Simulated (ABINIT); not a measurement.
# LiBr (Fm-3m): a self-consistent loop beyond G0W0, cycle by cycle, part 3 of 3

Wanted: G0W0 and self-consistent gaps of LiBr (Fm-3m), with the cost of the cycles.

ABINIT 10.8.3; PBE and many-body steps on it, plane waves. Known limits of the many-body steps: not at the basis limit; no spin-orbit coupling; coarse k mesh.

So far. Step 11 (QSGW, cycle 3): Against the cycle before, the gap moves by +0.154 eV.

## (14) QSGW, cycle 4

This step: QSGW on PBE, plane waves, norm-conserving pseudopotentials.

Contents of run.abi:

```
acell 3*1.0 Angstrom
rprim 
  0.000000000000 2.750650000000 2.750650000000
  2.750650000000 0.000000000000 2.750650000000
  2.750650000000 2.750650000000 0.000000000000
ntypat 2
znucl 3 35
natom 2
typat 1 2
xred 
  0.000000000000 0.000000000000 0.000000000000
  0.500000000000 0.500000000000 0.500000000000
pp_dirpath "pseudos"
pseudos "Li.upf, Br.upf"
ecut 33
ngkpt 4 4 4
nshiftk 1
shiftk 0 0 0
kptopt 1
chksymbreak 0
istwfk *1
occopt 1
irdwfk 1
optdriver 4
nband 141
gwcalctyp 28
ecutsigx 33
symsigma 0
nkptgw 8
kptgw 
  0.0000000000 0.0000000000 0.0000000000
  0.2500000000 0.0000000000 0.0000000000
  0.5000000000 0.0000000000 0.0000000000
  0.2500000000 0.2500000000 0.0000000000
  0.5000000000 0.2500000000 0.0000000000
  -0.2500000000 0.2500000000 0.0000000000
  0.5000000000 0.5000000000 0.0000000000
  -0.2500000000 0.5000000000 0.2500000000
bdgw 
  1 15
  1 15
  1 15
  1 15
  1 15
  1 15
  1 15
  1 15
ecuteps 7
irdscr 1
ppmodel 1
irdqps 1
rhoqpmix 0.3
indata_prefix "in"
outdata_prefix "out"
tmpdata_prefix "tmp"
```

On the command line:

```sh
OMP_NUM_THREADS=1 mpirun -n 8 abinit run.abi > log
```

Log:

```text
.Version 10.8.3 of ABINIT. v10.8.2 released Aug 2026.

 Symmetries : space group Fm -3 m (#225); Bravais cF (face-center cubic)
[... echo of the input left out ...]
== DATASET  1 ==================================================================
-   mpi_nproc: 8, omp_nthreads: 1 (-1 if OMP is not activated)

--- !DatasetInfo
iteration_state: {dtset: 1, }
dimensions: {natom: 2, nkpt: 8, mband: 141, nsppol: 1, nspinor: 1, nspden: 1, mpw: 2637, }
cutoff_energies: {ecut:  33.0, pawecutdg:  -1.0, }
[...]
.  kptgw no:  3; Maximum DeltaE = (  -0.291  -0.067) for band index:  2
[...]
.  kptgw no:  7; Maximum DeltaE = (  -0.072  -0.097) for band index:  2
.  kptgw no:  8; Maximum DeltaE = (  -0.133  -0.042) for band index:  2

== END DATASET(S) ==============================================================
================================================================================

 -outvars: echo values of variables after computation  --------
           etotal      0.0000000000E+00
            nband         141
             nkpt           8
          spgroup         225
 [... the other variables as echoed above ...]

 Calculation completed.
```

The job ended after 2.5 min (8 MPI ranks of AMD EPYC 7R43, shared host; peak memory 2.3 GiB).

This step gave:

| Quantity | Value |
| --- | --- |
| quasiparticle gap on the mesh | 8.127 eV |
| gap of the density functional on the mesh | 4.938 eV |
| k of the valence top | 0, 0, 0 |
| k of the conduction bottom | 0, 0, 0 |
| least direct quasiparticle gap on the computed points | 8.127 eV |

Against the cycle before, the gap moves by +0.034 eV.

## (15) Screening, 4×4×4 mesh, 141 bands, screening to 190.5 eV

This step: RPA screening on PBE, plane waves, norm-conserving pseudopotentials.

Contents of run.abi:

```
acell 3*1.0 Angstrom
rprim 
  0.000000000000 2.750650000000 2.750650000000
  2.750650000000 0.000000000000 2.750650000000
  2.750650000000 2.750650000000 0.000000000000
ntypat 2
znucl 3 35
natom 2
typat 1 2
xred 
  0.000000000000 0.000000000000 0.000000000000
  0.500000000000 0.500000000000 0.500000000000
pp_dirpath "pseudos"
pseudos "Li.upf, Br.upf"
ecut 33
ngkpt 4 4 4
nshiftk 1
shiftk 0 0 0
kptopt 1
chksymbreak 0
istwfk *1
occopt 1
irdwfk 1
optdriver 3
nband 141
ecuteps 7
inclvkb 2
awtr 1
symchi 1
gwcalctyp 28
mbpt_sciss 3.364 eV
nqptdm 1
qptdm 
  0 0 0
indata_prefix "in"
outdata_prefix "out"
tmpdata_prefix "tmp"
```

Log:

```text
.Version 10.8.3 of ABINIT. v10.8.2 released Aug 2026.

 Symmetries : space group Fm -3 m (#225); Bravais cF (face-center cubic)
[... echo of the input left out ...]
== DATASET  1 ==================================================================
-   mpi_nproc: 8, omp_nthreads: 1 (-1 if OMP is not activated)

--- !DatasetInfo
iteration_state: {dtset: 1, }
dimensions: {natom: 2, nkpt: 8, mband: 141, nsppol: 1, nspinor: 1, nspden: 1, mpw: 2637, }
cutoff_energies: {ecut:  33.0, pawecutdg:  -1.0, }
[...]
[... chi0 elements left out ...]
 For q-point:  0.000010 0.000020 0.000030
  dielectric constant =   2.7151
  dielectric constant without local fields =   3.0986

  Average fulfillment of the sum rule on Im[epsilon] for q-point    1 :     99.37  [%]
[... wings left out ...]
== END DATASET(S) ==============================================================
================================================================================

 -outvars: echo values of variables after computation  --------
           etotal      0.0000000000E+00
            nband         141
             nkpt           8
          spgroup         225
 [... the other variables as echoed above ...]

 Calculation completed.
```

Run time: 3 s. Hardware: 8 MPI ranks; peak memory 0.58 GiB; 22 s of CPU time.

This step gave:

| Item | Value |
| --- | --- |
| ε∞ with local fields, on this mesh, along the program's q direction | 2.715 |
| the same without local fields | 3.099 |
| plasma frequency | 18.20 eV |
| plane waves in the screening matrix | 259 |

This screening uses the functional's bands under a rigid shift, the mean opening of the cycle before.

## (16) Screening, 4×4×4 mesh, 141 bands, screening to 190.5 eV

This step: RPA screening on PBE from quasiparticle energies and orbitals, plane waves, norm-conserving pseudopotentials.

Edit run.abi of step 15 so:

```diff
@@ -29,7 +29,13 @@
 symchi 1
+irdqps 1
 gwcalctyp 28
-mbpt_sciss 3.364 eV
-nqptdm 1
+nqptdm 7
 qptdm 
-  0 0 0
+  0.2500000000 0.0000000000 0.0000000000
+  0.5000000000 0.0000000000 0.0000000000
+  0.2500000000 0.2500000000 0.0000000000
+  0.5000000000 0.2500000000 0.0000000000
+  -0.2500000000 0.2500000000 0.0000000000
+  0.5000000000 0.5000000000 0.0000000000
+  -0.2500000000 0.5000000000 0.2500000000
 indata_prefix "in"
```

Contents of mrgscr.stdin:

```
2
merged
q0_SCR
out_SCR
1
```

On the command line:

```sh
OMP_NUM_THREADS=1 mpirun -n 8 abinit run.abi > log; mrgscr < mrgscr.stdin
```

Log:

```text
.Version 10.8.3 of ABINIT. v10.8.2 released Aug 2026.

 Symmetries : space group Fm -3 m (#225); Bravais cF (face-center cubic)
[... echo of the input left out ...]
== DATASET  1 ==================================================================
-   mpi_nproc: 8, omp_nthreads: 1 (-1 if OMP is not activated)

--- !DatasetInfo
iteration_state: {dtset: 1, }
dimensions: {natom: 2, nkpt: 8, mband: 141, nsppol: 1, nspinor: 1, nspden: 1, mpw: 2637, }
cutoff_energies: {ecut:  33.0, pawecutdg:  -1.0, }
[...]
q-point number  1        q = ( 0.250000, 0.000000, 0.000000) [r.l.u.]
--------------------------------------------------------------------------------
[... chi0 elements left out ...]
  Average fulfillment of the sum rule on Im[epsilon] for q-point    2 :    115.95  [%]

--------------------------------------------------------------------------------
  q-point number  2        q = ( 0.500000, 0.000000, 0.000000) [r.l.u.]
--------------------------------------------------------------------------------
[... chi0 elements left out ...]
  Average fulfillment of the sum rule on Im[epsilon] for q-point    3 :    108.29  [%]

 [... 5 further q-points ...]
```

Elapsed: 7.6 s, on 8 MPI ranks; peak memory 1.1 GiB; 59 s of CPU time.

This step gave:

| Property | Result |
| --- | --- |
| plasma frequency | 18.20 eV |
| plane waves in the screening matrix | 259 |

This screening reads the quasiparticle levels of the cycle before.

## (17) QSGW, cycle 5

This step: QSGW on PBE, plane waves, norm-conserving pseudopotentials.

Edit run.abi of step 16 so:

```diff
@@ -23,12 +23,10 @@
 irdwfk 1
-optdriver 3
+optdriver 4
 nband 141
-ecuteps 7
-inclvkb 2
-awtr 1
-symchi 1
-irdqps 1
 gwcalctyp 28
-nqptdm 7
-qptdm 
+ecutsigx 33
+symsigma 0
+nkptgw 8
+kptgw 
+  0.0000000000 0.0000000000 0.0000000000
   0.2500000000 0.0000000000 0.0000000000
@@ -40,2 +38,16 @@
   -0.2500000000 0.5000000000 0.2500000000
+bdgw 
+  1 15
+  1 15
+  1 15
+  1 15
+  1 15
+  1 15
+  1 15
+  1 15
+ecuteps 7
+irdscr 1
+ppmodel 1
+irdqps 1
+rhoqpmix 0.3
 indata_prefix "in"
```

On the command line:

```sh
OMP_NUM_THREADS=1 mpirun -n 8 abinit run.abi > log
```

Log:

```text
.Version 10.8.3 of ABINIT. v10.8.2 released Aug 2026.

 Symmetries : space group Fm -3 m (#225); Bravais cF (face-center cubic)
[... echo of the input left out ...]
== DATASET  1 ==================================================================
-   mpi_nproc: 8, omp_nthreads: 1 (-1 if OMP is not activated)

--- !DatasetInfo
iteration_state: {dtset: 1, }
dimensions: {natom: 2, nkpt: 8, mband: 141, nsppol: 1, nspinor: 1, nspden: 1, mpw: 2637, }
cutoff_energies: {ecut:  33.0, pawecutdg:  -1.0, }
[...]
.  kptgw no:  3; Maximum DeltaE = (   0.165  -0.077) for band index:  2
[...]
.  kptgw no:  7; Maximum DeltaE = (   0.002  -0.073) for band index:  2
.  kptgw no:  8; Maximum DeltaE = (   0.029  -0.042) for band index:  2

== END DATASET(S) ==============================================================
================================================================================

 -outvars: echo values of variables after computation  --------
           etotal      0.0000000000E+00
            nband         141
             nkpt           8
          spgroup         225
 [... the other variables as echoed above ...]

 Calculation completed.
```

Elapsed: 2.5 min, on 8 MPI ranks; peak memory 2.1 GiB.

This step gave:

- quasiparticle gap on the mesh: 8.126 eV
- gap of the density functional on the mesh: 4.938 eV
- k of the valence top: 0, 0, 0
- k of the conduction bottom: 0, 0, 0
- least direct quasiparticle gap on the computed points: 8.126 eV

Against the cycle before, the gap moves by −0.001 eV.

## (18) The runs together

Times are wall times on 8 MPI ranks of AMD EPYC 7R43, shared host, good to a factor of about two. A run's time includes the screening step that it read.

```csv
run,mesh,bands,screening cutoff (eV),DFT gap (eV),gap on the mesh (eV),direct (eV),ε∞ used,time
G0W0,4×4×4,141,190.5,4.938,7.073,7.073,3.34,14 s
"QSGW, cycle 1",4×4×4,141,190.5,4.938,7.559,7.559,3.34,2.6 min
"QSGW, cycle 2",4×4×4,141,190.5,4.938,7.939,7.939,2.79,2.6 min
"QSGW, cycle 3",4×4×4,141,190.5,4.938,8.093,8.093,2.74,2.6 min
"QSGW, cycle 4",4×4×4,141,190.5,4.938,8.127,8.127,2.72,2.6 min
"QSGW, cycle 5",4×4×4,141,190.5,4.938,8.126,8.126,2.72,2.6 min
```

## (19) What came out

```json
{
  "G0W0": "7.073 eV",
  "QSGW, cycle 1": "7.559 eV",
  "QSGW, cycle 2": "7.939 eV",
  "QSGW, cycle 3": "8.093 eV",
  "QSGW, cycle 4": "8.127 eV",
  "QSGW, cycle 5": "8.126 eV",
  "known limits": "not at the basis limit; no spin-orbit coupling; coarse k mesh"
}
```

**Reading.** Only the bands that the input lists are updated; the others, empty or deep, keep the functional's energies or take a rigid shift. QSGW ends at 8.13 eV, +1.05 eV from G0W0, after 5 cycles that took 13 min beside the first screening; the last moved the gap by 0.001 eV. Bands and cutoff are finite, so the gap is not at the basis limit. The miss can reach some tenths of an eV and take either sign; the mesh is an error of its own. The 4×4×4 mesh is coarse for this cell, which bears on the long-range parts of exchange and screening. In the updated screening the q = 0 part is built from Kohn-Sham bands under a rigid shift, the other q from the quasiparticle levels. The many-body steps are scalar-relativistic: spin-orbit coupling is not in them.

[Paths, hosts, dates, memory and timing lines, banners, echoed tables and standing remarks are left out of the program output.]

[Logs are printed without paths, hosts, clocks, repeated set-up lines and the standing remarks that a program may print on its own settings, such as how far it seeks lower states.]

[Runs of the session that timed out or met a known fault of the program may be left out.]

[Hosts, paths, dates, database ids (printed as entryN), source tags and the programs' standing remarks are cut or masked in the printed files.]

[G0W0 gaps are taken among the corrected bands and points alone; a level outside them can change the order at an edge.]

[Where the unnamed code stands beside ABINIT at settings called matched, ABINIT's density can come from a denser mesh and the files from another edition; pairs whose starting gaps differed by over 0.03 eV were left out, so agreement reads better than it is.]
